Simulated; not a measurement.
# InAgTe2: valence-band photoemission

What would valence photoemission of InAgTe2 look like, and what sets its shape?

Program: an electronic-structure code. Level of theory: DFT, PBEsol, plane-wave PAW, default files, scalar-relativistic, in the first sound run; inputs show where later runs differ. Results are calculated unless marked as measured.

This is a report of a sequence of runs, with most program output left out.

## 1. The structure

It takes space group I-42d (No. 122, tetragonal). Conventional cell: a = 6.467 Å, b = 6.467 Å, c = 12.633 Å, α = 90.00°, β = 90.00°, γ = 90.00°. Nearest to Te lie 2 In at 2.74 Å and 2 Ag at 2.82 Å. Nearest to In lie 4 Te at 2.74 Å. Ag has 4 Te at 2.82 Å nearest. Farther neighbours and most contacts between anions are not listed.

Structure file:

```cif
data_structure
_symmetry_space_group_name_H-M 'I-42d'
_symmetry_Int_Tables_number 122
_cell_length_a 6.4672
_cell_length_b 6.4672
_cell_length_c 12.6331
_cell_angle_alpha 90.000
_cell_angle_beta 90.000
_cell_angle_gamma 90.000
_cell_volume 528.38
loop_
_atom_site_label
_atom_site_type_symbol
_atom_site_symmetry_multiplicity
_atom_site_Wyckoff_symbol
_atom_site_fract_x
_atom_site_fract_y
_atom_site_fract_z
_atom_site_occupancy
Te1 Te 8 d 0.25000 0.76180 0.37500 1
In1 In 4 b 0.50000 0.00000 0.25000 1
Ag1 Ag 4 a 0.00000 0.50000 0.25000 1
```

## 2. The base run

The base run gives the projected DOS, from which the spectra are built. The DOS is taken on a denser mesh than the density.

input.yaml reads:

```yaml
crystal:
  lattice:
    - [-3.2336, 3.2336, 6.31655]
    - [3.2336, -3.2336, 6.31655]
    - [3.2336, 3.2336, -6.31655]
  atoms:
    - { symbol: Te, position: [0.1368, 0.625, 0.0118] }
    - { symbol: Te, position: [0.875, 0.8632, 0.4882] }
    - { symbol: Te, position: [0.6132, 0.125, 0.9882] }
    - { symbol: Te, position: [0.375, 0.3868, 0.5118] }
    - { symbol: In, position: [0.25, 0.75, 0.5] }
    - { symbol: In, position: [0.5, 0.5, 0.0] }
    - { symbol: Ag, position: [0.75, 0.25, 0.5] }
    - { symbol: Ag, position: [0.0, 0.0, 0.0] }
kpoints:
  mp_grid: { grid: [6, 6, 6] }
  band_path:
    path:
      - [[0.0, 0.0, 0.0], [0.0, 0.0, 0.5], [0.25, 0.25, 0.25], [0.0, 0.5, 0.0], [0.0, 0.0, 0.0], [0.5, 0.5, -0.5], [0.315517, 0.684483, -0.315517]]
      - [[-0.315517, 0.315517, 0.315517], [0.0, 0.0, 0.0]]
      - [[0.0, 0.0, 0.5], [-0.131034, 0.131034, 0.5]]
      - [[0.5, 0.5, -0.131034], [0.5, 0.5, -0.5]]
    npoints: 10
scf:
  occupations: { method: fermi_dirac, width: 0.02 }
  n_extra_bands: 20
hamiltonian:
  xc: pbesol
  pseudopotentials: { kind: paw }
output:
  forces: true
  stress: true
  dos:
    projected: true
    de: 0.05
    e_range: [-30, 12]
    nscf_kmesh: { grid: [10, 10, 10] }
  fatbands: true
```

Run with:

```sh
> dft run input.yaml --threads 4 --pin off --max-ram 8192MiB --backend cpu --events-out ev --progress --plain --runs-dir out
```

It took 2.3 min on 4 threads of Arm Neoverse V2, shared host; peak memory 1.6 GiB; 9.3 min of CPU time.

This step gave:

```yaml
free_energy: -53702.8874 eV
fermi_energy: 7.673 eV
symmetry_operations: 8
pressure: 0.7001 GPa
gap_on_the_k_mesh: 0.3211 eV
zero_of_energy: valence-band maximum
share_of_occupied_states_in_no_projected_shell: 0.0058 of the occupied states in the window
gap_on_the_path: 0.3211 eV
least_direct_gap_on_the_path: 0.3211 eV
valence_top_on_path: 0 eV
```

Electronic bands along the path, in eV, zero at the valence-band maximum; v1 is the highest filled band, c1 the lowest empty one:

| point | v4 | v3 | v2 | v1 | c1 | c2 | c3 | c4 |
| --- | --- | --- | --- | --- | --- | --- | --- | --- |
| Γ | -1.83 | -0.10 | -0.10 | 0.00 | 0.32 | 2.08 | 2.25 | 3.56 |
| halfway | -1.44 | -1.28 | -0.72 | -0.27 | 1.60 | 2.22 | 2.91 | 3.14 |
| X | -0.86 | -0.86 | -0.52 | -0.52 | 1.21 | 1.21 | 2.89 | 2.89 |
| halfway | -0.86 | -0.86 | -0.64 | -0.64 | 1.41 | 1.41 | 2.76 | 2.76 |
| P | -0.86 | -0.86 | -0.73 | -0.73 | 1.63 | 1.63 | 2.58 | 2.58 |
| halfway | -1.27 | -1.09 | -0.85 | -0.73 | 1.65 | 2.09 | 2.80 | 3.31 |
| N | -1.70 | -1.27 | -1.11 | -0.58 | 1.98 | 2.41 | 3.03 | 3.63 |
| halfway | -1.63 | -1.30 | -0.58 | -0.24 | 1.51 | 2.47 | 2.80 | 3.06 |
| Γ | -1.83 | -0.10 | -0.10 | 0.00 | 0.32 | 2.08 | 2.25 | 3.56 |
| halfway | -1.59 | -1.14 | -0.50 | -0.50 | 1.59 | 2.12 | 2.45 | 2.81 |
| M | -1.30 | -1.30 | -0.93 | -0.93 | 1.88 | 1.88 | 2.13 | 2.13 |
| halfway | -1.51 | -1.16 | -1.03 | -0.78 | 1.85 | 2.07 | 2.27 | 2.50 |
| S | -1.64 | -1.45 | -0.77 | -0.54 | 1.88 | 2.25 | 2.47 | 3.13 |
| jump to S0 | -1.64 | -1.45 | -0.77 | -0.54 | 1.88 | 2.25 | 2.47 | 3.13 |
| halfway | -1.61 | -1.24 | -0.72 | -0.43 | 1.75 | 2.65 | 2.82 | 3.16 |
| Γ | -1.83 | -0.10 | -0.10 | 0.00 | 0.32 | 2.08 | 2.25 | 3.56 |
| jump to X | -0.86 | -0.86 | -0.52 | -0.52 | 1.21 | 1.21 | 2.89 | 2.89 |
| halfway | -0.87 | -0.87 | -0.59 | -0.59 | 1.28 | 1.28 | 3.02 | 3.02 |
| R | -0.91 | -0.91 | -0.73 | -0.73 | 1.46 | 1.46 | 3.27 | 3.27 |
| jump to G | -0.91 | -0.91 | -0.73 | -0.73 | 1.46 | 1.46 | 3.27 | 3.27 |
| halfway | -1.15 | -1.15 | -0.95 | -0.95 | 1.95 | 1.95 | 2.60 | 2.60 |
| M | -1.30 | -1.30 | -0.93 | -0.93 | 1.88 | 1.88 | 2.13 | 2.13 |

Of the projections kept (Te s, Te p, In s, In p, Ag s, Ag d, not projected), the largest for each band there; the rest of the weight can lie on other orbitals:

| point | v4 | v3 | v2 | v1 | c1 | c2 | c3 | c4 |
| --- | --- | --- | --- | --- | --- | --- | --- | --- |
| Γ | Te p 0.76 | Te p 0.82 | Te p 0.82 | Te p 0.82 | Ag s 0.32 | In p 0.58 | Te p 0.40 | In p 0.62 |
| X | Te p 0.77 | Te p 0.77 | Te p 0.79 | Te p 0.79 | In s 0.30 | In s 0.30 | In p 0.31 | In p 0.31 |
| P | Te p 0.79 | Te p 0.79 | Te p 0.75 | Te p 0.75 | Te p 0.43 | Te p 0.43 | Ag s 0.39 | Ag s 0.39 |
| N | Te p 0.67 | Te p 0.75 | Te p 0.75 | Te p 0.75 | Te p 0.47 | Te p 0.39 | In p 0.63 | Ag s 0.38 |
| Γ | Te p 0.76 | Te p 0.82 | Te p 0.82 | Te p 0.82 | Ag s 0.32 | In p 0.58 | Te p 0.40 | In p 0.62 |
| M | Te p 0.69 | Te p 0.69 | Te p 0.80 | Te p 0.80 | Te p 0.48 | Te p 0.48 | In p 0.62 | In p 0.62 |

The DOS has structure finer than the step of the table below, so its rows give means over 1 eV, whole bins alone (the curve runs from -16.3 to 7.74 eV). Peaks (eV: height): total -14.8: 73.7, -14.6: 75.0, -10.7: 23.3, -4.0: 27.0; Ag 4d -4.0: 20.1, -3.6: 21.5; Te 5p -4.2: 6.57, -1.6: 5.70, -1.2: 5.71, -0.6: 6.56; Te 5s -11.1: 5.27, -10.7: 18.3; In 5p -10.7: 3.32, 2.9: 3.40, 4.2: 2.41, 4.6: 2.37.

* holds the states left over by the projection beside any projected weight of its own. DOS against E, zero at the valence-band maximum; means over each step; 7 of 10 lines; values in states/eV/cell:

| E (eV) | total | Ag 4d | Te 5p | Te 5s | In 5p | In 5s | Ag 5s |
| --- | --- | --- | --- | --- | --- | --- | --- |
| -15 | 18.6 | 0.00112 | 0.0873 | 0.205 | 0.0203 | 0.00280 | 0.00378 |
| -14 | 1.44 | 0 | 0.00267 | 5.4e-5 | 4.7e-5 | 5.5e-6 | 5.9e-6 |
| -13 | 0 | 0 | 0 | 0 | 0 | 0 | 0 |
| -12 | 0.872 | 0.00520 | 0.0149 | 0.604 | 0.0344 | 0.146 | 0.0572 |
| -11 | 7.12 | 0.104 | 0.0515 | 5.36 | 0.875 | 0.317 | 0.178 |
| -10 | 0.00994 | 2.2e-4 | 7.3e-6 | 0.00793 | 0.00139 | 4.0e-6 | 1.4e-5 |
| -9 | 0 | 0 | 0 | 0 | 0 | 0 | 0 |
| -8 | 0 | 0 | 0 | 0 | 0 | 0 | 0 |
| -7 | 0.0101 | 1.7e-4 | 0.00457 | 6.8e-5 | 2.6e-5 | 0.00520 | 0 |
| -6 | 2.71 | 0.129 | 1.21 | 0.142 | 0.0685 | 1.12 | 0.0149 |
| -5 | 1.28 | 0.151 | 0.556 | 0.0884 | 0.0351 | 0.397 | 0.0459 |
| -4 | 17.5 | 12.3 | 3.94 | 0.0440 | 0.673 | 0.0720 | 0.434 |
| -3 | 8.93 | 4.61 | 2.81 | 0.0891 | 0.847 | 0.0935 | 0.414 |
| -2 | 6.25 | 1.32 | 3.71 | 0.181 | 0.720 | 0.0686 | 0.128 |
| -1 | 6.11 | 1.01 | 4.42 | 0.113 | 0.275 | 0.0480 | 0.0604 |
| 0 | 1.20 | 0.186 | 0.936 | 0.00699 | 0.0247 | 0.00426 | 0.00294 |
| 1 | 0.586 | 0.00936 | 0.214 | 0.0604 | 0.0526 | 0.173 | 0.0537 |
| 2 | 3.68 | 0.0547 | 1.37 | 0.235 | 0.623 | 1.01 | 0.0973 |
| 3 | 4.79 | 0.0252 | 0.773 | 0.431 | 1.81 | 0.137 | 0.803 |
| 4 | 5.69 | 0.0229 | 1.16 | 0.151 | 1.87 | 0.117 | 0.727 |
| 5 | 6.51 | 0.0223 | 1.03 | 0.0667 | 1.49 | 0.0788 | 0.416 |
| 6 | 5.45 | 0.0118 | 0.459 | 0.0591 | 0.721 | 0.0466 | 0.150 |
| 7 | 5.38 | 0.00897 | 0.318 | 0.0369 | 0.494 | 0.0473 | 0.120 |

Simulated valence spectra by photon energy, shown to 13 eV, since a deeper line would dwarf them at some energies; the 100 % can be that line's tail at the edge; this run's widths, added to any smearing of the DOS itself: Gaussian 0.35 eV, Lorentzian 0.2 eV. The intensity by binding energy, zero at the valence-band maximum; values in % of the maximum within 13 eV:

| binding energy (eV) | 21.2 eV | 40.8 eV | 1486.7 eV | 5414.7 eV |
| --- | --- | --- | --- | --- |
| -1.0 | 1.12 | 0.342 | 0.508 | 0.849 |
| -0.5 | 2.09 | 0.537 | 0.842 | 1.50 |
| 0.0 | 9.20 | 1.69 | 3.03 | 6.07 |
| 0.5 | 42.3 | 7.03 | 13.2 | 27.6 |
| 1.0 | 51.3 | 9.04 | 16.7 | 34.6 |
| 1.5 | 53.9 | 10.9 | 19.0 | 38.1 |
| 2.0 | 46.5 | 11.8 | 18.7 | 34.8 |
| 2.5 | 51.5 | 14.9 | 22.1 | 38.1 |
| 3.0 | 45.8 | 25.9 | 30.3 | 39.1 |
| 3.5 | 79.7 | 88.9 | 88.4 | 79.4 |
| 4.0 | 97.7 | 87.5 | 90.0 | 88.5 |
| 4.5 | 24.6 | 17.2 | 18.8 | 21.4 |
| 5.0 | 8.54 | 3.86 | 5.46 | 9.75 |
| 5.5 | 17.7 | 4.28 | 9.14 | 23.4 |
| 6.0 | 16.9 | 2.51 | 7.84 | 23.7 |
| 6.5 | 4.85 | 0.973 | 2.47 | 6.80 |
| 7.0 | 1.16 | 0.503 | 0.838 | 1.61 |
| 7.5 | 0.684 | 0.378 | 0.614 | 1.08 |
| 8.0 | 0.493 | 0.313 | 0.542 | 0.963 |
| 8.5 | 0.389 | 0.277 | 0.538 | 1.03 |
| 9.0 | 0.331 | 0.264 | 0.607 | 1.32 |
| 9.5 | 0.319 | 0.281 | 0.826 | 2.14 |
| 10.0 | 0.449 | 0.398 | 1.74 | 5.61 |
| 10.5 | 3.07 | 2.21 | 15.4 | 58.1 |
| 11.0 | 3.47 | 2.52 | 18.6 | 71.6 |
| 11.5 | - | 1.33 | 10.5 | 41.0 |
| 12.0 | - | 0.605 | 2.90 | 9.05 |
| 12.5 | - | 0.640 | 1.78 | 2.85 |

Maxima picked by a test of local sharpness, so broad peaks and shoulders can be missing; peaks within 0.45 eV of a curve's cut are left out. Valence peaks, by row:

| photon energy (eV) | binding energy (eV) | height (% of the maximum within 13 eV) | main shell | its share (%) |
| --- | --- | --- | --- | --- |
| 21.2 | 10.74 | 5.172 | In 5p | 64.03 |
| 21.2 | 5.937 | 17.23 | Te 5p | 92.69 |
| 21.2 | 5.487 | 17.94 | Te 5p | 87.39 |
| 21.2 | 3.937 | 100 | Te 5p | 49.01 |
| 21.2 | 2.587 | 52.97 | Te 5p | 78.88 |
| 21.2 | 1.237 | 54.23 | Te 5p | 89.99 |
| 40.8 | 14.69 | 120.7 | In 4d | 99.85 |
| 40.8 | 5.387 | 4.515 | Ag 4d | 81.23 |
| 40.8 | 3.687 | 100 | Ag 4d | 98.17 |
| 1487 | 14.69 | 288.7 | In 4d | 99.47 |
| 1487 | 10.74 | 26.13 | Te 5s | 79.21 |
| 1487 | 5.437 | 9.294 | Ag 4d | 35.8 |
| 1487 | 3.737 | 100 | Ag 4d | 90.06 |
| 1487 | 1.737 | 19.82 | Ag 4d | 45.77 |
| 5415 | 14.69 | 224.9 | In 4d | 97.34 |
| 5415 | 10.74 | 100 | Te 5s | 92.05 |
| 5415 | 5.987 | 24.13 | In 5s | 45.59 |
| 5415 | 5.487 | 23.59 | Te 5p | 38.37 |
| 5415 | 3.837 | 92.75 | Ag 4d | 65.68 |
| 5415 | 2.637 | 39.76 | Te 5p | 59.96 |
| 5415 | 1.637 | 38.76 | Te 5p | 70.08 |

Shapes are the site's partial DOS without matrix elements, which overweights lines from ligand s bands. The intensity, Ag L-beta2 by emission energy less the core level's binding energy, zero at the valence-band maximum; read off at these points:

| emission energy less the core level's binding energy (eV) | intensity, Ag L-beta2 (% of the unpolarised maximum) |
| --- | --- |
| -16.00 | 1.16 |
| -15.50 | 1.27 |
| -15.00 | 1.39 |
| -14.50 | 1.52 |
| -14.00 | 1.69 |
| -13.50 | 1.88 |
| -13.00 | 2.12 |
| -12.50 | 2.42 |
| -12.00 | 2.80 |
| -11.50 | 3.26 |
| -11.00 | 3.74 |
| -10.50 | 4.16 |
| -10.00 | 4.59 |
| -9.50 | 5.16 |
| -9.00 | 5.98 |
| -8.50 | 7.13 |
| -8.00 | 8.72 |
| -7.50 | 11.0 |
| -7.00 | 14.2 |
| -6.50 | 18.9 |
| -6.00 | 26.1 |
| -5.50 | 37.1 |
| -5.00 | 53.9 |
| -4.50 | 76.3 |
| -4.00 | 95.7 |
| -3.66 | 99.9 |
| -3.50 | 98.5 |
| -3.00 | 84.1 |
| -2.50 | 65.2 |
| -2.00 | 49.9 |
| -1.50 | 38.8 |
| -1.00 | 30.3 |
| -0.50 | 23.4 |
| 0.00 | 17.6 |
| 0.50 | 13.2 |
| 1.00 | 10.1 |

Window up to 7.7 eV. Shell moments, by row:

| element | shell | occupied states an atom | centre of occupied part (eV) | rms width of occupied part (eV) | centre up to the window's top (eV) | rms width up to the window's top (eV) |
| --- | --- | --- | --- | --- | --- | --- |
| Te | 5s | 1.71 | -10.33 | 2.475 | -8.524 | 5.182 |
| Te | 5p | 4.434 | -2.705 | 1.869 | -1.187 | 3.297 |
| In | 5s | 1.137 | -6.535 | 2.708 | -2.762 | 5.013 |
| In | 5p | 1.788 | -4.946 | 3.702 | 1.155 | 4.948 |
| In | 4d | 9.986 | -14.58 | 0.8844 | -14.57 | 1.063 |
| Ag | 5s | 0.6698 | -4.71 | 3.136 | 0.8787 | 4.696 |
| Ag | 5p* | 0.2207 | -2.457 | 2.373 | 5.568 | 1.933 |
| Ag | 4d | 9.902 | -3.472 | 1.042 | -3.417 | 1.216 |

Shapes are the site's partial DOS without matrix elements, which overweights lines from ligand s bands. Emission peaks, by row:

| line | energy (eV) | height (%) |
| --- | --- | --- |
| Ag L-beta2 | -3.687 | 100 |

Table of broadened DOS, unweighted empty DOS by E, zero at the valence-band maximum; read off at these points:

| E (eV) | broadened DOS, unweighted empty DOS (states/eV/cell) |
| --- | --- |
| -0.96 | 0 |
| -0.76 | 0 |
| -0.56 | 0 |
| -0.26 | 0 |
| -0.06 | 9.9e-5 |
| 0.04 | 3.4e-4 |
| 0.14 | 9.8e-4 |
| 0.34 | 0.00574 |
| 0.54 | 0.0222 |
| 0.84 | 0.118 |
| 1.04 | 0.392 |
| 1.24 | 1.16 |
| 1.44 | 2.40 |
| 1.64 | 3.44 |
| 1.84 | 3.82 |
| 2.14 | 3.67 |
| 2.34 | 3.42 |
| 2.54 | 3.57 |
| 2.74 | 4.64 |
| 2.94 | 5.49 |
| 3.24 | 4.89 |
| 3.44 | 4.56 |
| 3.64 | 4.75 |
| 3.84 | 5.35 |
| 4.04 | 6.03 |
| 4.34 | 6.52 |
| 4.54 | 6.73 |
| 4.74 | 6.92 |
| 4.94 | 6.68 |
| 5.14 | 6.20 |
| 5.34 | 6.11 |
| 5.64 | 6.18 |
| 5.84 | 5.79 |
| 6.04 | 5.33 |
| 6.24 | 4.94 |
| 6.44 | 4.93 |
| 6.74 | 5.72 |
| 6.84 | 5.86 |
| 6.94 | 5.82 |
| 7.14 | 5.30 |

Recipe: projected DOS times atomic cross section and asymmetry factor (linear light, 0° from the polarisation), occupied states only, Fermi edge at 77 K, a Lorentzian width of 0.2 eV growing by 0 eV per eV of binding energy, and a resolution of 0.35 eV. Curves are cut 10 eV under the photon energy, above any shell that the free atom's threshold puts out of reach, or at the lower edge of the window: 11.2 eV at 21.2 eV, 16.3 eV at 40.8 eV, 16.3 eV at 1486.7 eV and 16.3 eV at 5414.7 eV. A star in tables and legends marks shells that hold the states left over by the projection (0.6 % of the filled ones), a stand-in for orbitals that the files don't project on. Matrix elements of the solid and inelastic losses aren't modelled, nor non-dipole terms, which matter above 3 keV.

Share of each shell in the spectrum's area (%), by photon energy:

| shell | 21.2 eV | 40.8 eV | 1486.7 eV | 5414.7 eV |
| --- | --- | --- | --- | --- |
| Te 5s | 0.3 | 0.6 | 5.9 | 21.0 |
| Te 5p | 70.2 | 3.6 | 10.3 | 24.1 |
| In 5s | 0.0 | 0.2 | 1.2 | 4.0 |
| In 5p | 3.6 | 0.2 | 0.8 | 1.7 |
| In 4d | 0.0 | 35.1 | 48.9 | 29.8 |
| Ag 4d | 25.7 | 60.3 | 32.5 | 18.0 |

Cross sections used, in Mb an electron:

| shell | 21.2 eV | 40.8 eV | 1486.7 eV | 5414.7 eV |
| --- | --- | --- | --- | --- |
| Te 5s | 0.034 | 0.053 | 8.4e-4 | 7.4e-5 |
| Te 5p | 1.4 | 0.15 | 6.2e-4 | 3.9e-5 |
| In 5s | 0.0079 | 0.041 | 5.0e-4 | 4.3e-5 |
| In 5p | 0.37 | 0.050 | 2.4e-4 | 1.4e-5 |
| In 4d | - | 2.9 | 0.0031 | 5.7e-5 |
| Ag 4d | 1.9 | 3.6 | 0.0021 | 3.5e-5 |

At this level the gap is 0.32 eV on the path.

## 3. With spin–orbit coupling

This step: DFT, PBEsol, plane-wave PAW, default files, with spin-orbit coupling.

Spin–orbit coupling splits and shifts levels of heavy atoms, so the bands are solved again with spinors.

Edit input.yaml of step 2 so:

```diff
@@ -25,6 +25,6 @@
   occupations: { method: fermi_dirac, width: 0.02 }
-  n_extra_bands: 20
+  n_extra_bands: 40
 hamiltonian:
   xc: pbesol
-  pseudopotentials: { kind: paw }
+  pseudopotentials: { kind: paw_fr }
 output:
@@ -37,2 +37,6 @@
     nscf_kmesh: { grid: [10, 10, 10] }
+    method: { smearing: { sigma: 0.08, scheme: gaussian } }
   fatbands: true
+magnetization:
+  noncollinear: true
+  spin_orbit: true
```

The job ended after 17 min (4 threads; peak memory 5.3 GiB).

The run was cut off at the time limit after its SCF cycle had converged; no result of it is taken.

[end of part 1 of 3]

[Logs are printed without paths, hosts, clocks, repeated set-up lines and the standing remarks that a program may print on its own settings, such as how far it seeks lower states.]

[Hosts, paths, dates, database ids (printed as entryN), source tags and the programs' standing remarks are cut or masked in the printed files.]

[Maps of the electrostatic potential energy from the program leave out the sawtooth potential of an applied field or a dipole correction, so their vacuum need not be flat; work functions include it.]

[Peak lists hold at most the 14 tallest peaks of each spectrum; further lines can be left out.]
